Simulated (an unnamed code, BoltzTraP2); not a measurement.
# Te2Mo: gap and masses at several levels of theory

Wanted: gap, extrema and masses of Te2Mo under several levels of theory at one cell.

Program: the unnamed code. Level of theory: DFT LDA, scalar-relativistic, plane waves, PAW, in the first sound run; inputs show where later runs differ. Results are calculated unless marked as measured.

The experiments to compare with:

For MoTe2, 2H (alpha) (um-thick flakes cleaved in ultrahigh vacuum, 77 K), “Surface transport and band gap structure of exfoliated 2H-MoTe2 crystals” (2014, arxiv:1407.1219) gives, by scanning tunneling spectroscopy: band gap (smallest (indirect) quasiparticle gap from STS band onsets) 0.96 ± 0.02 eV [Surface tunneling gap from averaged dI/dV curve, with band onsets linearly extrapolated …].

Report form: the programs' logs are mostly left out.

## 1. Starting point

It takes space group P6_3/mmc (No. 194, hexagonal). Conventional cell: a = 3.518 Å, b = 3.518 Å, c = 13.974 Å, α = 90.00°, β = 90.00°, γ = 120.00°. Te has 3 Mo at 2.72 Å nearest. Mo has 6 Te at 2.72 Å nearest. Farther neighbours and most contacts between anions are not listed.

Structure file:

```cif
data_structure
_symmetry_space_group_name_H-M 'P6_3/mmc'
_symmetry_Int_Tables_number 194
_cell_length_a 3.5182
_cell_length_b 3.5182
_cell_length_c 13.9736
_cell_angle_alpha 90.000
_cell_angle_beta 90.000
_cell_angle_gamma 120.000
_cell_volume 149.79
loop_
_atom_site_label
_atom_site_type_symbol
_atom_site_symmetry_multiplicity
_atom_site_Wyckoff_symbol
_atom_site_fract_x
_atom_site_fract_y
_atom_site_fract_z
_atom_site_occupancy
Te1 Te 4 f 0.33333 0.66667 0.62100 1
Mo1 Mo 2 c 0.33333 0.66667 0.25000 1
```

## 2. The cell as tabulated

The cell keeps its given size, so that the results do not carry the functional's error in volume. The ions relax in it.

input.yaml

```yaml
crystal:
  lattice:
    - [3.5182, 0.0, 0.0]
    - [-1.7591, 3.046851, 0.0]
    - [0.0, 0.0, 13.9736]
  atoms:
    - { symbol: Te, position: [0.333333, 0.666667, 0.621] }
    - { symbol: Te, position: [0.666667, 0.333333, 0.121] }
    - { symbol: Te, position: [0.333333, 0.666667, 0.879] }
    - { symbol: Te, position: [0.666667, 0.333333, 0.379] }
    - { symbol: Mo, position: [0.333333, 0.666667, 0.25] }
    - { symbol: Mo, position: [0.666667, 0.333333, 0.75] }
kpoints:
  mp_grid: { grid: [9, 9, 2] }
hamiltonian:
  xc: lda
scf:
  occupations: { method: gaussian, width: 0.02 }
output:
  forces: true
  stress: true
  eigenvalues: true
  populations: true
  write_density: true
  write_potential: true
  elf: true
  volumetric_format: npy
relax:
  adjacent_minimum: "off"
  f_tol: 0.001
  max_steps: 60
```

On the command line:

```
> dft run input.yaml --threads 4 --pin off --max-ram 16384MiB --backend cpu --events-out ev --progress --plain --runs-dir out
```

Elapsed: 12 s, on 4 threads of Arm Neoverse V2, shared host; peak memory 0.57 GiB; 48 s of CPU time.

Step by step:

| step | energy less that of the first step (eV) | largest force component (eV/Å) |
| --- | --- | --- |
| 1 | 0.0000 | 0.2935 |
| 2 | 0.0926 | 0.9155 |
| 3 | -0.0123 | 0.0159 |
| 4 | -0.0124 | 0.0001 |
| 5 | -0.0124 | 0.0001 |

Relaxation step 2 was tried and not accepted.

Forces are held to the 24 operations that the run works with; a distortion that breaks them can't arise in this run.

The atoms that moved most (Å):

| atom | dx | dy | dz | length |
| --- | --- | --- | --- | --- |
| Te1 | 0.000 | 0.000 | 0.021 | 0.021 |
| Te4 | 0.000 | 0.000 | -0.021 | 0.021 |
| Te3 | 0.000 | 0.000 | -0.021 | 0.021 |
| Te2 | 0.000 | 0.000 | 0.021 | 0.021 |

Final coordinates:

```xyz
6
Lattice="3.5182 0.0000 0.0000 -1.7591 3.0469 0.0000 0.0000 0.0000 13.9736" Properties=species:S:1:pos:R:3 pbc="T T T"
Te    0.0000    2.0312    8.6985
Te    1.7591    1.0156    1.7117
Te    0.0000    2.0312   12.2619
Te    1.7591    1.0156    5.2751
Mo    0.0000    2.0312    3.4934
Mo    1.7591    1.0156   10.4802
```

Numbers from this step:

| Quantity | Value |
| --- | --- |
| free energy | -36996.2209 eV |
| pressure | -1.797 GPa |
| energy per atom | -6166.0368 eV |
| volume per atom | 24.96 Å³ |
| VBM k | 0, 0, 0 |
| CBM k | 0.2222, 0.2222, 0 |
| gap on the ground-state mesh | 0.7674 eV |
| direct gap on the ground-state mesh | 1.017 eV |

The relaxation ends 2.1 meV an atom lower, with a largest force component of 5.1e-5 eV/Å.

## 3. Effective masses

Central differences along 13 directions give the curvature at each extremum. Two step lengths are used, which the caption names.

input.yaml

```yaml
crystal:
  lattice:
    - [3.518200245, 0.0, 0.0]
    - [-1.7591001225, 3.0468507878, 0.0]
    - [0.0, 0.0, 13.9736]
  atoms:
    - { symbol: Te, position: [0.3333333333, 0.6666666667, 0.6224968177] }
    - { symbol: Te, position: [0.6666666667, 0.3333333333, 0.1224968177] }
    - { symbol: Te, position: [0.3333333333, 0.6666666667, 0.8775031823] }
    - { symbol: Te, position: [0.6666666667, 0.3333333333, 0.3775031823] }
    - { symbol: Mo, position: [0.3333333333, 0.6666666667, 0.25] }
    - { symbol: Mo, position: [0.6666666667, 0.3333333333, 0.75] }
kpoints:
  mp_grid: { grid: [9, 9, 2] }
hamiltonian:
  xc: lda
scf:
  occupations: { method: gaussian, width: 0.01 }
  n_extra_bands: 12
output:
  eigenvalues: true
  eigenstates:
    kpoints:
      - [0.196734769, 0.19673326, 0.0]
      - [0.201214281, 0.194493504, 0.0]
      - [0.196734769, 0.200612631, 0.0]
      - [0.196734769, 0.19673326, 0.01779174]
      - [0.199902262, 0.197892643, 0.0]
      - [0.199902262, 0.192406384, 0.0]
      - [0.199902262, 0.195149513, 0.01258066]
      - [0.199902262, 0.195149513, -0.01258066]
      [... 204 more points cut here ...]
checkpoint:
  read: start.run
  write: ck
  compress: false
  write_wavefunctions: false
  write_every: 100000
```

It took 20 s on 4 threads; peak memory 1 GiB; 77 s of CPU time.

This step gave:

```yaml
gap: 0.693 eV
least_direct_gap_at_the_extrema: 1.017 eV
```

Principal masses from central differences at 0.008 and 0.03 1/Å; none where several bands meet, where no mass tensor could be fitted or where the gap at the point is too small for a parabola. Band extrema:

| band | point | k1 | k2 | k3 | valleys in the zone | degeneracy | E - E_VBM (eV) | direct gap there (eV) | m1 (m_e) | m2 (m_e) | m3 (m_e) | DOS mass of one valley (m_e) | conductivity mass (m_e) | non-parabolicity (1/eV) |
| --- | --- | --- | --- | --- | --- | --- | --- | --- | --- | --- | --- | --- | --- | --- |
| conduction | Γ-K 0.59 | 0.1967 | 0.1967 | 0 | 6 | 1 | 0.693 | 1.352 | 0.375 | 0.463 | 0.76 | 0.509 | 0.488 | - |
| conduction | K | 0.3333 | 0.3333 | 0 | 2 | 2 | 0.8799 | 1.017 | - | - | - | - | - | - |
| valence | Γ | 0 | 0 | 0 | 1 | 1 | 0 | 2.874 | 1.17 | 1.17 | 2.7 | 1.55 | 1.44 | - |
| valence | K | 0.3333 | 0.3333 | 0 | 2 | 1 | -0.1369 | 1.017 | 0.624 | 0.624 | 0.916 | 0.71 | 0.699 | - |

The refined gap is 0.693 eV, 74 meV under the value on the ground-state mesh, which misses an extremum. Spin–orbit coupling is left out, and with these heavy atoms it can move the edges and change the masses.

## 4. Self-consistent run, PBE with spin–orbit coupling

This step: DFT PBE, spin-orbit coupling, plane waves, PAW (unnamed code).

input.yaml, the sections that differ from step 3:

```yaml
hamiltonian:
  xc: pbe
  pseudopotentials: { kind: paw_fr }
scf:
  occupations: { method: gaussian, width: 0.01 }
output:
  forces: true
  stress: true
  eigenvalues: true
  populations: true
magnetization:
  noncollinear: true
  spin_orbit: true
# crystal, kpoints: as in step 3
# checkpoint: removed
```

Run time: 28 s. Hardware: 4 threads; peak memory 1.5 GiB.

Numbers from this step:

```
free energy                         : -37846.5504 eV
pressure                            : 4.277 GPa
energy per atom                     : -6307.7584 eV
gap on the ground-state mesh        : 0.7778 eV
direct gap on the ground-state mesh : 0.9552 eV
```

At this level the gap is 0.78 eV on the k-mesh of the self-consistent run, which can miss the band edges.

## 5. Curvature at the band edges, PBE with spin–orbit coupling

input.yaml, the sections that differ from step 4:

```yaml
scf:
  occupations: { method: gaussian, width: 0.01 }
  n_extra_bands: 24
output:
  eigenvalues: true
  eigenstates:
    kpoints:
      - [0.197630141, 0.197627929, 0.0]
      - [0.202109653, 0.195388174, 0.0]
      - [0.197630141, 0.2015073, 0.0]
      - [0.197630141, 0.197627929, 0.01779174]
      - [0.200797634, 0.198787312, 0.0]
      - [0.200797634, 0.193301053, 0.0]
      - [0.200797634, 0.196044183, 0.01258066]
      - [0.200797634, 0.196044183, -0.01258066]
      [... 204 more points cut here ...]
checkpoint:
  read: start.run
  write: ck
  compress: false
  write_wavefunctions: false
  write_every: 100000
# crystal, kpoints, hamiltonian, magnetization: as in step 4
```

It took 6.1 min on 4 threads; peak memory 3.5 GiB; 24 min of CPU time.

Numbers from this step:

```
gap                             : 0.7095 eV
valence splittings              : 0.4012, 0.9961 eV below the top, at the valence-band maximum
least direct gap at the extrema : 0.9552 eV
```

Principal masses from central differences at 0.008 and 0.03 1/Å; none where several bands meet, where no mass tensor could be fitted or where the gap at the point is too small for a parabola. Band extrema:

| band | point | k1 | k2 | k3 | valleys in the zone | degeneracy | E - E_VBM (eV) | direct gap there (eV) | m1 (m_e) | m2 (m_e) | m3 (m_e) | DOS mass of one valley (m_e) | conductivity mass (m_e) | non-parabolicity (1/eV) |
| --- | --- | --- | --- | --- | --- | --- | --- | --- | --- | --- | --- | --- | --- | --- |
| conduction | Γ-K 0.59 | 0.1976 | 0.1976 | 0 | 6 | 2 | 0.7095 | 1.304 | 0.386 | 0.478 | 0.782 | 0.524 | 0.503 | - |
| conduction | K | 0.3333 | 0.3333 | 0 | 2 | 2 | 0.8627 | 0.9552 | 0.643 | 0.643 | 15 | 1.84 | 0.944 | - |
| valence | Γ | 0 | 0 | 0 | 1 | 2 | 0 | 2.54 | 1.2 | 1.2 | 2.2 | 1.47 | 1.41 | - |
| valence | K | 0.3333 | 0.3333 | 0 | 2 | 2 | -0.0926 | 0.9552 | 0.577 | 0.577 | 1.14 | 0.723 | 0.69 | - |

The gap goes from 0.69 eV at the first level to 0.71 eV.

## 6. Ground state, BLYP

This step: DFT BLYP, scalar-relativistic, plane waves, PAW (unnamed code).

input.yaml, the sections that differ from step 5:

```yaml
hamiltonian:
  xc: blyp
scf:
  occupations: { method: gaussian, width: 0.01 }
output:
  forces: true
  stress: true
  eigenvalues: true
  populations: true
# crystal, kpoints: as in step 5
# magnetization: removed
# checkpoint: removed
```

Wall time 3.3 s (4 threads); peak memory 0.57 GiB.

This step gave:

```
free energy                         : -37927.6117 eV
pressure                            : 10.34 GPa
energy per atom                     : -6321.2686 eV
gap on the ground-state mesh        : 0.8265 eV
direct gap on the ground-state mesh : 1.024 eV
```

At this level the gap is 0.83 eV on the k-mesh of the self-consistent run, which can miss the band edges.

## 7. Effective masses, BLYP

input.yaml, the sections that differ from step 6:

```yaml
scf:
  occupations: { method: gaussian, width: 0.01 }
  n_extra_bands: 12
output:
  eigenvalues: true
  eigenstates:
    kpoints:
      - [0.196421081, 0.196420136, 0.0]
      - [0.200900593, 0.19418038, 0.0]
      - [0.196421081, 0.200299506, 0.0]
      - [0.196421081, 0.196420136, 0.01779174]
      - [0.199588574, 0.197579518, 0.0]
      - [0.199588574, 0.192093259, 0.0]
      - [0.199588574, 0.194836389, 0.01258066]
      - [0.199588574, 0.194836389, -0.01258066]
      [... 204 more points cut here ...]
checkpoint:
  read: start.run
  write: ck
  compress: false
  write_wavefunctions: false
  write_every: 100000
# crystal, kpoints, hamiltonian: as in step 6
```

Wall time 19 s (4 threads); peak memory 1 GiB.

Numbers from this step:

```
gap                             : 0.7548 eV
least direct gap at the extrema : 1.024 eV
```

Principal masses from central differences at 0.008 and 0.03 1/Å; none where several bands meet, where no mass tensor could be fitted or where the gap at the point is too small for a parabola. Band extrema:

| band | point | k1 | k2 | k3 | valleys in the zone | degeneracy | E - E_VBM (eV) | direct gap there (eV) | m1 (m_e) | m2 (m_e) | m3 (m_e) | DOS mass of one valley (m_e) | conductivity mass (m_e) | non-parabolicity (1/eV) |
| --- | --- | --- | --- | --- | --- | --- | --- | --- | --- | --- | --- | --- | --- | --- |
| conduction | Γ-K 0.59 | 0.1964 | 0.1964 | 0 | 6 | 1 | 0.7548 | 1.416 | 0.395 | 0.498 | 0.835 | 0.547 | 0.523 | - |
| conduction | K | 0.3333 | 0.3333 | 0 | 2 | 2 | 0.8917 | 1.024 | - | - | - | - | - | - |
| valence | Γ | 0 | 0 | 0 | 1 | 1 | 0 | 2.836 | 1.18 | 1.18 | 2.59 | 1.54 | 1.44 | - |
| valence | K | 0.3333 | 0.3333 | 0 | 2 | 1 | -0.1319 | 1.024 | 0.66 | 0.66 | 1.09 | 0.78 | 0.76 | - |

The gap goes from 0.69 eV at the first level to 0.75 eV.

## 8. Self-consistent run, r2SCAN

The same cell under r2SCAN, with the cutoff that its files recommend.

This step: DFT r2SCAN, scalar-relativistic, plane waves, PAW (unnamed code).

input.yaml, the sections that differ from step 7:

```yaml
hamiltonian:
  xc: r2scan
scf:
  occupations: { method: gaussian, width: 0.01 }
output:
  forces: true
  stress: true
  eigenvalues: true
  populations: true
# crystal, kpoints: as in step 7
# checkpoint: removed
```

It took 6.4 s on 4 threads; peak memory 0.9 GiB.

This step gave:

```
free energy                         : -37916.2190 eV
pressure                            : 3.515 GPa
energy per atom                     : -6319.3698 eV
gap on the ground-state mesh        : 0.9060 eV
direct gap on the ground-state mesh : 1.108 eV
```

Against step 6 (now r2SCAN and cutoff 500 eV), the gap on the ground-state mesh goes from 0.83 to 0.91 eV, the pressure goes from 10.3 GPa to 3.52 GPa and the direct gap on the ground-state mesh goes from 1.02 eV to 1.11 eV.

## 9. Curvature at the band edges, r2SCAN

input.yaml, the sections that differ from step 8:

```yaml
scf:
  occupations: { method: gaussian, width: 0.01 }
  n_extra_bands: 12
output:
  eigenvalues: true
  eigenstates:
    kpoints:
      - [0.197272002, 0.197273264, 0.0]
      - [0.201751514, 0.195033509, 0.0]
      - [0.197272002, 0.201152635, 0.0]
      - [0.197272002, 0.197273264, 0.01779174]
      - [0.200439495, 0.198432647, 0.0]
      - [0.200439495, 0.192946388, 0.0]
      - [0.200439495, 0.195689518, 0.01258066]
      - [0.200439495, 0.195689518, -0.01258066]
      [... 204 more points cut here ...]
checkpoint:
  read: start.run
  write: ck
  compress: false
  write_wavefunctions: false
  write_every: 100000
# crystal, kpoints, hamiltonian: as in step 8
```

It took 32 s on 4 threads; peak memory 1.5 GiB.

Numbers from this step:

- gap: 0.8353 eV
- least direct gap at the extrema: 1.108 eV

Principal masses from central differences at 0.008 and 0.03 1/Å; none where several bands meet, where no mass tensor could be fitted or where the gap at the point is too small for a parabola. Band extrema:

| band | point | k1 | k2 | k3 | valleys in the zone | degeneracy | E - E_VBM (eV) | direct gap there (eV) | m1 (m_e) | m2 (m_e) | m3 (m_e) | DOS mass of one valley (m_e) | conductivity mass (m_e) | non-parabolicity (1/eV) |
| --- | --- | --- | --- | --- | --- | --- | --- | --- | --- | --- | --- | --- | --- | --- |
| conduction | Γ-K 0.59 | 0.1973 | 0.1973 | 0 | 6 | 1 | 0.8353 | 1.534 | 0.376 | 0.476 | 0.781 | 0.519 | 0.497 | - |
| conduction | K | 0.3333 | 0.3333 | 0 | 2 | 2 | 0.99 | 1.108 | - | - | - | - | - | - |
| valence | Γ | 0 | 0 | 0 | 1 | 1 | 0 | 3.014 | 1.12 | 1.12 | 2.05 | 1.37 | 1.32 | - |
| valence | K | 0.3333 | 0.3333 | 0 | 2 | 1 | -0.1185 | 1.108 | 0.591 | 0.591 | 1.01 | 0.706 | 0.686 | - |

The gap goes from 0.69 eV at the first level to 0.84 eV.

## 10. Self-consistent run, PBE

The same cell under PBE, so that only the level of theory changes.

This step: DFT PBE, scalar-relativistic, plane waves, PAW (unnamed code).

input.yaml, the sections that differ from step 9:

```yaml
hamiltonian:
  xc: pbe
scf:
  occupations: { method: gaussian, width: 0.01 }
output:
  forces: true
  stress: true
  eigenvalues: true
  populations: true
# crystal, kpoints: as in step 9
# checkpoint: removed
```

Elapsed: 3.1 s, on 4 threads; peak memory 0.57 GiB.

This step gave:

| Quantity | Value |
| --- | --- |
| free energy | -37833.3669 eV |
| pressure | 4.204 GPa |
| energy per atom | -6305.5611 eV |
| gap on the ground-state mesh | 0.7938 eV |
| direct gap on the ground-state mesh | 1.024 eV |

Against step 8 (now PBE and cutoff 420 eV), the gap on the ground-state mesh goes from 0.91 to 0.79 eV, the pressure goes from 3.52 GPa to 4.20 GPa and the direct gap on the ground-state mesh goes from 1.11 eV to 1.02 eV.

## 11. Curvature at the band edges, PBE

input.yaml, the sections that differ from step 10:

```yaml
scf:
  occupations: { method: gaussian, width: 0.01 }
  n_extra_bands: 12
output:
  eigenvalues: true
  eigenstates:
    kpoints:
      - [0.197140513, 0.197140682, 0.0]
      - [0.201620025, 0.194900926, 0.0]
      - [0.197140513, 0.201020053, 0.0]
      - [0.197140513, 0.197140682, 0.01779174]
      - [0.200308006, 0.198300065, 0.0]
      - [0.200308006, 0.192813806, 0.0]
      - [0.200308006, 0.195556935, 0.01258066]
      - [0.200308006, 0.195556935, -0.01258066]
      [... 204 more points cut here ...]
checkpoint:
  read: start.run
  write: ck
  compress: false
  write_wavefunctions: false
  write_every: 100000
# crystal, kpoints, hamiltonian: as in step 10
```

Wall time 19 s (4 threads); peak memory 1 GiB.

This step gave:

```
gap                             : 0.7223 eV
least direct gap at the extrema : 1.024 eV
```

[end of part 1 of 2]

[Launcher and loader lines and one remark on files are left out of these logs.]

[Logs are printed without paths, hosts, clocks, repeated set-up lines and the standing remarks that a program may print on its own settings, such as how far it seeks lower states.]

[Hosts, paths, dates, database ids (printed as entryN), source tags and the programs' standing remarks are cut or masked in the printed files.]
